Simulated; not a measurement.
# How many bands does the GW gap of CdPS3 (C2/m) need?, part 2 of 2

How do accuracy and time trade against each other in G0W0 on CdPS3 (C2/m)?

G0W0 on LDA, plane waves, PAW; PAW set soft_1. Known limits of the many-body steps: not at the basis limit; no spin-orbit coupling; coarse k mesh.

So far. Step 4 (865 empty bands, screening to 150 eV): Against the run with 4×4×2 mesh, 402 empty bands, screening to 90 eV, PAW set soft_1 files, the gap moves by +0.03 eV. Step 5 (Changing the k mesh: 2×2×2 mesh, 402 empty bands …): Against the run with 4×4×2 mesh, 402 empty bands, screening to 90 eV, PAW set soft_1 files, the gap moves by −0.018 eV.

### Step 6. Changing the frequency model: 4×4×2 mesh, 402 empty bands, screening to 90 eV, plasmon pole, PAW set soft_1 files

A plasmon pole stands in for the full frequency dependence of the screening; this run shows what that costs in accuracy.

Input file input.yaml:

```yaml
crystal:
  lattice:
    - [3.0560551965, -5.2941096503, -0.0068003025]
    - [3.0560551965, 5.2941096503, -0.0068003025]
    - [-1.9866538658, 0.0, 6.4138179339]
  atoms:
    - { symbol: Cd, position: [0.3322660722, 0.6677339278, 0.0] }
    - { symbol: Cd, position: [0.6677339278, 0.3322660722, 0.0] }
    - { symbol: P, position: [0.0566823479, 0.0566823479, 0.1739263278] }
    - { symbol: P, position: [0.9433176521, 0.9433176521, 0.8260736722] }
    - { symbol: S, position: [0.4036490254, 0.085201799, 0.2628025565] }
    - { symbol: S, position: [0.914798201, 0.5963509746, 0.7371974435] }
    - { symbol: S, position: [0.234917457, 0.234917457, 0.7408559568] }
    - { symbol: S, position: [0.765082543, 0.765082543, 0.2591440432] }
    - { symbol: S, position: [0.5963509746, 0.914798201, 0.7371974435] }
    - { symbol: S, position: [0.085201799, 0.4036490254, 0.2628025565] }
kpoints:
  mp_grid: { grid: [4, 4, 2] }
hamiltonian:
  xc: lda
  pseudopotentials: { kind: paw, paw: { folder: soft_1 }, xc_functional: pbe }
scf:
  occupations: { method: fixed }
gw:
  n_empty_bands: 402
  ecut_chi: 90
  qp_bands: [v3, c3]
  qp_kpoints: band_edges
  screening: { model: godby_needs }
```

Run with:

```sh
dft run input.yaml --threads 24 --pin off --max-ram 82944MiB --backend cuda --events-out ev --progress --plain --runs-dir out --devices 1 --max-vram 78GiB
```

Numbers of over 12 decimals in the logs are rounded to 6 here.

The program printed:

```text
GPUs: using 1 of 1 available (devices: 1).
[...]
Crystal: 10 atoms, lattice volume = 207.396 Å³
Basis set: ecut = 420 eV, 4025 PW (Γ)
Bands: 53, of which v1, the nominal top of the filled ones, is band 43 counted from 1 (42 counted from 0)
Symmetry: 4 space group operations
[...]
k-points: 14 of 32
[...]
5    44      9.1266    -9.2188    -3.8709   -13.9023  0.8087     9.9427     9.9393  root
     5    45      9.4579    -8.1297    -3.9970   -12.8361  0.8021    10.1705    10.1674  root
[...]
13    43      6.2995   -19.2913     2.3289   -16.5480  0.7779     5.8839     5.8850  root
    13    44      9.5446    -9.6185    -4.1131   -14.6344  0.8048    10.4516    10.4474  root
    13    45      9.6633    -9.7596    -4.2022   -14.8490  0.7907    10.5565    10.5505  root
    13    46     10.0227    -9.8442    -4.2899   -15.0249  0.7875    10.9180    10.9135  root
[key lines of the parts left out:]
SCF converged after 9 iterations
```

It took 11 s on 1 × NVIDIA GB200 (shared by 2 runs) with 24 threads of Arm Neoverse V2, shared host; peak memory 2.4 GiB.

Numbers from this step:

```yaml
bands_summed: 445
plasmon_pole_fit_frequency: 23.91 eV
rpa_eps_infinity_on_this_mesh_eigenvalues: 4.994, 7.297, 7.304
plane_waves_in_the_screening_matrix: 409
g0w0_gap_on_the_mesh: 2.988 eV
k_of_the_valence_top: -0.5, -0.5, 0
k_of_the_conduction_bottom: 0, 0, 0
starting_gap_on_the_mesh: 1.777 eV
least_direct_g0w0_gap_on_the_computed_points: 3.464 eV
```

Against the run with 4×4×2 mesh, 402 empty bands, screening to 90 eV, PAW set soft_1 files, the gap moves by +0.013 eV.

### Step 7. Changing the files: 4×4×2 mesh, 402 empty bands, screening to 90 eV, hard PAW files

Other atomic data (hard PAW) test the pseudisation: the cutoff goes from 420 to 600 eV, with the same valence electrons.

This step: G0W0 on LDA, plane waves, PAW.

input.yaml: that of step 6 with these lines changed.

```diff
@@ -20,3 +20,3 @@
   xc: lda
-  pseudopotentials: { kind: paw, paw: { folder: soft_1 }, xc_functional: pbe }
+  pseudopotentials: { kind: paw, source: dft }
 scf:
@@ -28,2 +28,2 @@
   qp_kpoints: band_edges
-  screening: { model: godby_needs }
+  screening: { model: contour_deformation }
```

The program printed:

```text
GPUs: using 1 of 1 available (devices: 1).
[...]
Crystal: 10 atoms, lattice volume = 207.396 Å³
Basis set: ecut = 600 eV, 6905 PW (Γ)
Bands: 53, of which v1, the nominal top of the filled ones, is band 43 counted from 1 (42 counted from 0)
Symmetry: 4 space group operations
[...]
k-points: 14 of 32
[...]
5    44      9.1278    -9.2252    -3.9176   -13.9091  0.7941     9.9004     9.8942  root
     5    45      9.4592    -8.1429    -4.0052   -12.8495  0.7853    10.1668    10.1606  root
[...]
13    43      6.3023   -19.2894     2.3253   -16.5485  0.7552     5.8842     5.8867  root
    13    44      9.5459    -9.6262    -4.1710   -14.6425  0.7885    10.3999    10.3912  root
    13    45      9.6656    -9.7989    -4.2275   -14.8803  0.7692    10.5307    10.5195  root
    13    46     10.0243    -9.8711    -4.3293   -15.0479  0.7641    10.8842    10.8718  root
[key lines of the parts left out:]
SCF converged after 9 iterations
```

It took 12 s on 1 × NVIDIA GB200 (shared by 2 runs) with 24 threads; peak memory 2.5 GiB; 32 s of CPU time.

This step gave:

| Property | Result |
| --- | --- |
| bands summed | 445 |
| RPA ε∞ on this mesh (eigenvalues) | 4.995, 7.297, 7.305 |
| plane waves in the screening matrix | 409 |
| G0W0 gap on the mesh | 2.962 eV |
| k of the valence top | -0.5, -0.5, 0 |
| k of the conduction bottom | 0, 0, 0 |
| starting gap on the mesh | 1.777 eV |
| least direct G0W0 gap on the computed points | 3.435 eV |

Against the run with 4×4×2 mesh, 402 empty bands, screening to 90 eV, PAW set soft_1 files, the gap moves by −0.013 eV.

### Step 8. The runs together

Times are wall times on 1 × NVIDIA GB200 (shared by 2 runs) with 24 threads of Arm Neoverse V2, shared host, good to a factor of about two.

| mesh | files | frequency | bands summed | cutoff (eV) | start (eV) | G0W0 (eV) | time | host memory (GiB) |
| --- | --- | --- | --- | --- | --- | --- | --- | --- |
| 4×4×2 | PAW set soft_1 | contour deformation | 185 | 45 | 1.777 | 2.983 | 5.4 s | 1.3 |
| 4×4×2 | PAW set soft_1 | contour deformation | 445 | 90 | 1.777 | 2.975 | 7.7 s | 2.0 |
| 4×4×2 | PAW set soft_1 | contour deformation | 908 | 150 | 1.777 | 3.010 | 22 s | 3.6 |
| 2×2×2 | PAW set soft_1 | contour deformation | 445 | 90 | 1.763 | 2.957 | 3.4 s | 1.5 |
| 4×4×2 | PAW set soft_1 | plasmon pole | 445 | 90 | 1.777 | 2.988 | 11 s | 2.4 |
| 4×4×2 | hard PAW | contour deformation | 445 | 90 | 1.777 | 2.962 | 12 s | 2.5 |

The parts of the quasiparticle energy at the two band edges (eV; QP = start + Σx + Σc − Vxc):

| run | edge | start | Σx | Σc | Vxc | Z | QP |
| --- | --- | --- | --- | --- | --- | --- | --- |
| 185 bands | valence top | 6.66 | -19.62 | 2.56 | -17.05 | 0.77 | 6.65 |
| 185 bands | conduction bottom | 8.44 | -10.22 | -3.59 | -15.00 | 0.80 | 9.64 |
| 445 bands | valence top | 6.66 | -19.62 | 2.18 | -17.05 | 0.76 | 6.28 |
| 445 bands | conduction bottom | 8.44 | -10.22 | -3.97 | -15.00 | 0.79 | 9.25 |
| 908 bands | valence top | 6.66 | -19.62 | 1.94 | -17.05 | 0.76 | 6.03 |
| 908 bands | conduction bottom | 8.44 | -10.22 | -4.18 | -15.00 | 0.79 | 9.04 |

### Step 9. Summary of results

* 185 bands, 45 eV: 2.983 eV
* 445 bands, 90 eV: 2.975 eV
* 908 bands, 150 eV: 3.010 eV
* mesh and start: 4×4×2, LDA

In words: From 185 to 908 bands the gap moves by +0.03 eV while the time grows 4.0-fold. Σc changes by −0.62 eV at the valence top and −0.59 eV at the conduction bottom, so the levels themselves move more than the gap between them. The gap turns back along the series, so no limit is drawn from it. On the 2×2×2 mesh in place of 4×4×2 the gap differs by −0.02 eV, of which −0.01 eV is already in the start. The plasmon-pole model gives +0.01 eV against contour deformation, 1 % of the correction, and saved no time in this program. Hard PAW files move the gap by −0.01 eV at equal bands and cutoff, +0.00 eV of it in the start. The 4×4×2 mesh is coarse for this cell (its supercell is 13 Å along the shortest edge). The RPA ε∞ on it, from the LDA start, is 4.99 and 7.27; such meshes misread the long-range screening, most where the gap is narrow. The many-body steps are scalar-relativistic: spin-orbit coupling is not in them.

[Paths, hosts, dates, memory and timing lines, banners, echoed tables and standing remarks are left out of the program output.]

[Logs are printed without paths, hosts, clocks, repeated set-up lines and the standing remarks that a program may print on its own settings, such as how far it seeks lower states.]

[Runs of the session that timed out or met a known fault of the program may be left out.]

[Cells called generated may have been cut or substituted from an entry of the Crystallography Open Database or the Materials Project.]

[Hosts, paths, dates, database ids (printed as entryN), source tags and the programs' standing remarks are cut or masked in the printed files.]
